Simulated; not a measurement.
## Bands by layer and vacuum level of monolayer T-CdI2

Aim: the bands that angle-resolved photoemission would see on monolayer T-CdI2, and the vacuum level.

Method: DFT, PBEsol, plane-wave PAW, default files, scalar-relativistic, in the first sound run; inputs show where later runs differ.

## Step 1: The starting structure

The cell holds 3 atoms: 2 I and 1 Cd. Its edges and angles: a = 4.346 Å, b = 4.346 Å, c = 18.444 Å, α = 90.0°, β = 90.0°, γ = 120.0°. It derives from CdI2. How the cell was made: sheets cut from a layered crystal; 1 sheet. Regions: L1, 1 atom (1 I); L2, 1 atom (1 Cd); L3, 1 atom (1 I). Vacuum lies along c.

## Step 2: Relaxation

The cut or typed positions aren't at rest, and spectra shift with geometry, so the relaxation comes first. A dispersion term is on.

input.yaml

```yaml
crystal:
  lattice:
    - [4.346328461, 0.0, 0.0]
    - [-2.173164231, 3.764030861, 0.0]
    - [0.0, 0.0, 18.4438929012]
  atoms:
    - { symbol: I, position: [0.333333333, 0.666666667, 0.593361334] }
    - { symbol: Cd, position: [0.0, 0.0, 0.499980657] }
    - { symbol: I, position: [0.666666667, 0.333333333, 0.406638666] }
kpoints:
  mp_grid: { grid: [6, 6, 1] }
scf:
  occupations: { method: fermi_dirac, width: 0.02 }
  n_extra_bands: 8
hamiltonian:
  xc: pbesol
  pseudopotentials: { kind: paw }
  dispersion: d3bj
output:
  forces: true
  write_potential: true
  volumetric_format: []
relax:
  f_tol: 0.03
  max_steps: 45
```

Command:

```bash
dft run input.yaml --threads 2 --pin off --max-ram 4096MiB --backend cpu --events-out ev --progress --plain --runs-dir out
```

Numbers of over 12 decimals in the logs are rounded to 6 here.

Log:

```text
Warning: at least one further symmetry operation maps every atom of the structure, as the run holds it, onto an atom to within 2.58e-5 (fractional), and is not used: no operation is sought that the atoms, as the run holds them, miss by more than 2.00e-5, twice crystal.symmetry.tolerance (1.0e-5). The run uses 6 unitary operations. The run imposes no operation that its atoms and lattice do not hold. Figures that only  [...]
scf.n_extra_bands = 8 over 27 filled bands (N_el = 54.0): the run solves 35 bands
Engine: dft, aarch64-unknown-linux-gnu
Pseudopotentials: kind: paw
Pseudopotential: I, paw, valence charge 17, recommended cutoff 420 eV (normal), I.paw
Pseudopotential: Cd, paw, valence charge 20, recommended cutoff 420 eV (normal), Cd.paw
Functional definition: PBEsol
  exchange = pbesol_x
  correlation = pbesol_c
Crystal: 3 atoms, lattice volume = 301.737 Å³
Basis set: ecut = 420 eV, 5935 PW (Γ), exchange–correlation on 60×60×250 points (8 copies of the dense FFT grid, shifted against one another)
Bands: 35, of which v1, the nominal top of the filled ones, is band 27 counted from 1 (26 counted from 0)
Symmetry: 6 space group operations
Space group: P3m1 (ITA 156), of the structure as read, at distance tolerance 6.7e-5 Å
k-points: 7 of 36 (time reversal used)
Non-local potential: I, projectors of the file, l = 0: 2, l = 1: 2, l = 2: 2, l = 3: 2
Non-local potential: Cd, projectors of the file, l = 0: 3, l = 1: 2, l = 2: 2, l = 3: 1
PAW form: soft (Blöchl's): semilocal exchange-correlation on the pseudo side does not see the compensation charge
PAW frozen core: I, regenerated for the run's functional, and the local potential with it (the file was generated under x = pbe(κ = 0.804, μ = 0.219515), c = pbe(β = 0.066725))
PAW frozen core: Cd, regenerated for the run's functional, and the local potential with it (the file was generated under x = pbe(κ = 0.804, μ = 0.219515), c = pbe(β = 0.066725))
PAW one-centre angular grid: I, 590 points (default); XC on 64 Gauss nodes
PAW one-centre angular grid: Cd, 590 points (default); XC on 64 Gauss nodes
Initial density: superposition of atomic densities (neutral atoms: chi_scale 0, normalization atom), corrected by the library's trained network
Initial wavefunctions: pseudopotential atomic-orbital guess
Functional: x = pbesol(κ = 0.804, μ = 0.123457), c = pbesol(β = 0.046)
SCF iter   1: F=—  HF=-23050.840338 eV  |F-HF|=—  |Δ(HF+E_count)|=         —  Δρ=2.00e-3  dr2=1.93e-2  ethr=1.77e-3  ⟨swp⟩=12.0  Hψ=1328  notcnv=0
preconditioner: auto → Resta (q_TF=auto, 2.048 Å⁻¹)  ε∞=1.9  [insulator: Δε(μ)=2.403 eV  Ē_g=11.624 eV  σ=0.020 eV  W_gap=1.00  n_scr=54 (ndim 8)  ℏωp=10.9 eV  f_vac=0.635  D(μ)=0.00/eV (n_scr^D=0)  ε∞_Penn≈1.9  vacuum switching on, ρ_ref=9.8e-3 e/Å³]
SCF iter   2: F=—  HF=-23050.835159 eV  |F-HF|=—  |Δ(HF+E_count)|=   5.18e-3  Δρ=7.04e-4  dr2=1.08e-3  ethr=3.58e-5  ⟨swp⟩=3.4  Hψ=471  notcnv=0  defer=18
SCF iter   3: F=—  HF=-23050.835416 eV  |F-HF|=—  |Δ(HF+E_count)|=   2.57e-4  Δρ=2.92e-4  dr2=1.97e-4  ethr=2.00e-6  ⟨swp⟩=3.6  Hψ=432  notcnv=0  defer=18
SCF iter   4: F=—  HF=-23050.835538 eV  |F-HF|=—  |Δ(HF+E_count)|=   1.22e-4  Δρ=7.64e-5  dr2=2.02e-5  ethr=3.64e-7  ⟨swp⟩=2.4  Hψ=308  notcnv=0  defer=18
iter 5 did not close the SCF: its close was put off for the readings that it lacked (scf_convergence_deferred on its scf_iter line)
SCF iter   5: F=-23050.835549 eV  HF=-23050.835548 eV  |F-HF|=8.45e-7  |Δ(HF+E_count)|=   1.04e-5  Δρ=2.01e-5  dr2=1.23e-6  ethr=3.74e-8  ⟨swp⟩=2.0  Hψ=324  notcnv=0  defer=18
SCF iter   6: F=-23050.835550 eV  HF=-23050.835549 eV  |F-HF|=3.13e-7  |Δ(HF+E_count)|=   1.00e-6  Δρ=6.22e-6  dr2=9.58e-8  ethr=2.29e-9  ⟨swp⟩=8.0  Hψ=1557  notcnv=0
SCF 1 converged in 6 iterations: F = -23050.835550 eV  dr2 = 9.58e-8
  greatest PAW one-centre occupation: 1.000 electrons in one spin orbital (limit 2), on the Cd atom at site 1 (counted from 0), in its partial waves of l = 0
relax step   1: F+E_penalty+E_count = -23050.83554977 eV  Δ(F+E_penalty+E_count) = +0.000e0 eV  max|allowed force component| = 3.836e-1 eV/Å  Δτ_max = 0.0000 Å  (6 SCF iters, dr2 threshold 2.25e-5 eV, accepted)
Initial density: handed on by an earlier stage of this run
Initial wavefunctions: those handed on with the density
iter 1 solved again at ethr=1.31e-5 eV; its pass at ethr=3.10e-3 eV (dr2=7.08e-3 eV) is discarded
SCF iter   1: F=—  HF=-23050.860966 eV  |F-HF|=—  |Δ(HF+E_count)|=         —  Δρ=2.20e-3  dr2=1.16e-2  ethr=1.31e-5  ⟨swp⟩=2.1  Hψ=1107  notcnv=0  defer=18
eigensolver tolerance schedule calibrated: the retry pair's looser diagonalisation under-reported the residual by θ = 0.39 (0.16/decade); ethr = c·dr2/N_el runs at the constant in force after the calibration composes with the one it found (an armed cap, an earlier calibration), c = 3.7e-2
preconditioner: auto → Resta (q_TF=auto, 2.048 Å⁻¹)  ε∞=1.9  [insulator: Δε(μ)=2.632 eV  Ē_g=11.817 eV  σ=0.020 eV  W_gap=1.00  n_scr=54 (ndim 8)  ℏωp=10.9 eV  f_vac=0.648  D(μ)=0.00/eV (n_scr^D=0)  ε∞_Penn≈1.9  vacuum switching on, ρ_ref=1.0e-2 e/Å³]
SCF iter   2: F=—  HF=-23050.858313 eV  |F-HF|=—  |Δ(HF+E_count)|=   2.65e-3  Δρ=1.05e-3  dr2=1.98e-3  ethr=8.00e-6  ⟨swp⟩=4.0  Hψ=388  notcnv=0  defer=18
SCF iter   3: F=—  HF=-23050.857956 eV  |F-HF|=—  |Δ(HF+E_count)|=   3.57e-4  Δρ=3.14e-4  dr2=3.30e-4  ethr=1.37e-6  ⟨swp⟩=2.0  Hψ=391  notcnv=0  defer=18
SCF iter   4: F=—  HF=-23050.857908 eV  |F-HF|=—  |Δ(HF+E_count)|=   4.82e-5  Δρ=6.05e-5  dr2=1.13e-5  ethr=2.28e-7  ⟨swp⟩=2.0  Hψ=388  notcnv=0  defer=18
SCF iter   5: F=-23050.857912 eV  HF=-23050.857913 eV  |F-HF|=5.61e-7  |Δ(HF+E_count)|=   5.08e-6  Δρ=2.64e-5  dr2=1.84e-6  ethr=6.36e-9  ⟨swp⟩=11.0  Hψ=1855  notcnv=0
SCF 2 converged in 5 iterations: F = -23050.857912 eV  dr2 = 1.84e-6
  Residual-converged pass: ⟨swp⟩=1.0  Hψ=273  notcnv=0  max |occ|·‖R‖ = 7.0e-9 eV (tolerance 1.0e-8 eV)  dr2=1.84e-6  dr2_onsite=1.78e-7  max |Δocc| = 0.0e0
relax step   2: F+E_penalty+E_count = -23050.85791204 eV  Δ(F+E_penalty+E_count) = -2.236e-2 eV  max|allowed force component| = 2.362e-1 eV/Å  Δτ_max = 0.1317 Å  (5 SCF iters, dr2 threshold 9.20e-6 eV, accepted)
SCF iter   1: F=—  HF=-23050.869051 eV  |F-HF|=—  |Δ(HF+E_count)|=         —  Δρ=8.84e-4  dr2=1.62e-3  ethr=3.40e-5  ⟨swp⟩=6.4  Hψ=728  notcnv=0  defer=18
preconditioner: auto → Resta (q_TF=auto, 2.048 Å⁻¹)  ε∞=1.9  [insulator: Δε(μ)=2.581 eV  Ē_g=11.728 eV  σ=0.020 eV  W_gap=1.00  n_scr=54 (ndim 8)  ℏωp=10.9 eV  f_vac=0.643  D(μ)=0.00/eV (n_scr^D=0)  ε∞_Penn≈1.9  vacuum switching on, ρ_ref=1.0e-2 e/Å³]
SCF iter   2: F=—  HF=-23050.868705 eV  |F-HF|=—  |Δ(HF+E_count)|=   3.46e-4  Δρ=4.36e-4  dr2=3.13e-4  ethr=2.99e-6  ⟨swp⟩=1.7  Hψ=311  notcnv=0  defer=18
SCF iter   3: F=—  HF=-23050.868650 eV  |F-HF|=—  |Δ(HF+E_count)|=   5.43e-5  Δρ=9.68e-5  dr2=3.81e-5  ethr=5.80e-7  ⟨swp⟩=3.0  Hψ=396  notcnv=0  defer=18
SCF iter   4: F=-23050.868645 eV  HF=-23050.868645 eV  |F-HF|=2.77e-8  |Δ(HF+E_count)|=   5.03e-6  Δρ=2.56e-5  dr2=2.29e-6  ethr=6.46e-9  ⟨swp⟩=9.4  Hψ=1732  notcnv=0
SCF 3 converged in 4 iterations: F = -23050.868645 eV  dr2 = 2.29e-6
relax step   3: F+E_penalty+E_count = -23050.86864532 eV  Δ(F+E_penalty+E_count) = -1.073e-2 eV  max|allowed force component| = 2.740e-2 eV/Å  Δτ_max = 0.0524 Å  (4 SCF iters, dr2 threshold 3.49e-6 eV, accepted)
iter 1 solved again at ethr=4.25e-9 eV; its pass at ethr=3.10e-3 eV (dr2=2.29e-6 eV) is discarded
SCF iter   1: F=—  HF=-23050.868648 eV  |F-HF|=—  |Δ(HF+E_count)|=         —  Δρ=2.56e-5  dr2=2.29e-6  ethr=4.25e-9  ⟨swp⟩=1.0  Hψ=658  notcnv=0  defer=18
preconditioner: auto → Resta (q_TF=auto, 2.048 Å⁻¹)  ε∞=1.9  [insulator: Δε(μ)=2.573 eV  Ē_g=11.733 eV  σ=0.020 eV  W_gap=1.00  n_scr=54 (ndim 8)  ℏωp=10.9 eV  f_vac=0.643  D(μ)=0.00/eV (n_scr^D=0)  ε∞_Penn≈1.9  vacuum switching on, ρ_ref=1.0e-2 e/Å³]
SCF iter   2: F=—  HF=-23050.868646 eV  |F-HF|=—  |Δ(HF+E_count)|=   1.93e-6  Δρ=1.38e-5  dr2=5.25e-7  ethr=4.25e-9  ⟨swp⟩=2.0  Hψ=290  notcnv=0  defer=18
SCF iter   3: F=—  HF=-23050.868646 eV  |F-HF|=—  |Δ(HF+E_count)|=   3.22e-7  Δρ=5.55e-6  dr2=1.35e-7  ethr=9.73e-10  ⟨swp⟩=2.0  Hψ=262  notcnv=0  defer=18
SCF iter   4: F=-23050.868646 eV  HF=-23050.868646 eV  |F-HF|=1.28e-8  |Δ(HF+E_count)|=   9.55e-8  Δρ=1.17e-6  dr2=1.78e-8  ethr=1.85e-10  ⟨swp⟩=9.4  Hψ=1396  notcnv=0
SCF 4 converged in 4 iterations: F = -23050.868646 eV  dr2 = 1.78e-8
relax step   4: F+E_penalty+E_count = -23050.86864601 eV  Δ(F+E_penalty+E_count) = -6.908e-7 eV  max|allowed force component| = 2.737e-2 eV/Å  Δτ_max = 0.0000 Å  (4 SCF iters, accepted)
NSCF: frozen V_eff on 7 k-points
the band table was solved once a step of the walk had ended and its energy, with any forces and stress, was formed, with the checks that follow a solve (1486 applications of the Hamiltonian). They found nothing against the state; the energy, forces and stress were not computed again (output.eigenvalues in the input reference)
WARN: The output density's exchange-correlation potential varies sharply where the density is thin. Do not read a vacuum level from v_tot or v_xc, or from such a field of the output density. On a cell that repeats whose density bears no net charge and no dipole along the vacuum's axis use v_es (v_loc + v_h of the components); under efield.dipole_correction with no amplitude use v_es + v_field, which holds any externa [...]
SCF converged after 4 iterations
Free energy (F): -23050.868646 eV
Harris-Foulkes:  -23050.868646 eV  (|F-HF|=1.28e-8)
Internal energy: -23050.868646 eV  (E = F + TS)
E sigma→0 (E₀):  -23050.868646 eV
Fermi energy:    -0.785197 eV
--- Per-component energies (eV) ---
  E_band       = -1693.672199
  E_kinetic    = 881.988437
  E_local      = -34411.587517  (includes V_loc(G=0)·N_el)
  E_nonlocal   = -140.154919
  E_hartree    = 16913.404248
  E_xc         = -428.127474
  E_vxc        = -475.620771  (∫ρ·V_xc dr)
  E_paw        = -13487.887195  (= ΣΔE_a)
  E_vpaw       = -1375.099587  (= ΣTr[D̂ρ^β])
  E_aug_tail   = 0.000060  (compensation charges beyond the density's cutoff)
  E_ewald      = 7620.932408
  E_disp       = -0.602938  (pairwise vdW)
  E_core_change = 1.166244  (= ΣΔE_core)
  E_smearing   = -0.000000  (= −TS)
  E_closure    = -0.000000  (closes the sum)
  Σ components = -23050.868646   (vs F -23050.868646, Δ=0.00e0)
--- Forces (eV/Å), atoms counted from 1 ---
  atom   1  I      0.00000000     0.00000000    -0.02736952
  atom   2  Cd     0.00000000    -0.00000000     0.00048386
  atom   3  I      0.00000000    -0.00000000     0.02688409
  max |Σ_I F_I| component: 1.57e-6 eV/Å
--- Band table (eV; the first three rows and the last of 7) ---
  k-point 0: bands = [... 23 lower, -2.3944, -2.3944, -2.1172, -2.1172, 0.7248, 2.2807, 4.0403, 4.0403, ... 4 higher]
  k-point 1: bands = [... 23 lower, -2.7503, -2.6885, -2.5277, -2.0793, 1.2200, 2.9425, 3.7016, 4.2696, ... 4 higher]
  k-point 2: bands = [... 23 lower, -3.3138, -3.2471, -2.3860, -2.1509, 0.8452, 3.1509, 4.3132, 4.9405, ... 4 higher]
  k-point 6: bands = [... 23 lower, -4.3035, -3.8923, -2.4665, -2.4664, 1.2295, 4.3745, 4.3747, 5.5740, ... 4 higher]
--- Relaxed structure (4 steps of the walk, 4 accepted, 0 SCFs on fresh bases) ---
  F+E_penalty+E_count = -23050.86864601 eV   max|allowed force component| = 2.737e-2 eV/Å
  atoms:
    - { symbol: I, position: [0.333333, 0.666667, 0.589064] }
    - { symbol: Cd, position: [0, 0, 0.499991] }
    - { symbol: I, position: [0.666667, 0.333333, 0.410926] }
```

It took 9.5 s on 2 threads of Arm Neoverse V2, shared host; peak memory 0.49 GiB.

Step by step:

```tsv
step	energy less that of the first step (eV)	largest force component (eV/Å)
1	0.0000	0.3836
2	-0.0224	0.2362
3	-0.0331	0.0274
4	-0.0331	0.0274
```

The run keeps the 6 symmetry operations that it works with, so distortions that break them were not tested.

The atoms that moved most (Å):

```tsv
atom	dx	dy	dz	length
I1	0.000	0.000	-0.079	0.079
I3	0.000	0.000	0.079	0.079
```

Final coordinates:

```cif
data_structure
_symmetry_space_group_name_H-M 'P 1'
_symmetry_Int_Tables_number 1
_cell_length_a 4.3463
_cell_length_b 4.3463
_cell_length_c 18.4439
_cell_angle_alpha 90.000
_cell_angle_beta 90.000
_cell_angle_gamma 120.000
_cell_volume 301.74
loop_
_atom_site_label
_atom_site_type_symbol
_atom_site_fract_x
_atom_site_fract_y
_atom_site_fract_z
_atom_site_occupancy
I1 I 0.33333 0.66667 0.58906 1
Cd2 Cd 0.00000 0.00000 0.49999 1
I3 I 0.66667 0.33333 0.41093 1
```

This step gave:

```
free energy                                                         : -23050.8686 eV
Fermi energy                                                        : -0.7852 eV
symmetry operations                                                 : 6
gap on the k-mesh                                                   : 2.573 eV
ionisation potential, upper face                                    : 6.493 eV
upper vacuum level less the lowest empty level (Kohn–Sham affinity) : 3.920 eV
ionisation potential, lower face                                    : 6.493 eV
```

The relaxation ends 11 meV an atom lower, with a largest force component of 0.027 eV/Å.

[end of part 1 of 4]

[Logs are printed without paths, hosts, clocks, repeated set-up lines and the standing remarks that a program may print on its own settings, such as how far it seeks lower states.]

[Hosts, paths, dates, database ids (printed as entryN), source tags and the programs' standing remarks are cut or masked in the printed files.]

[Maps of the electrostatic potential energy from the program leave out the sawtooth potential of an applied field or a dipole correction, so their vacuum need not be flat; work functions include it.]
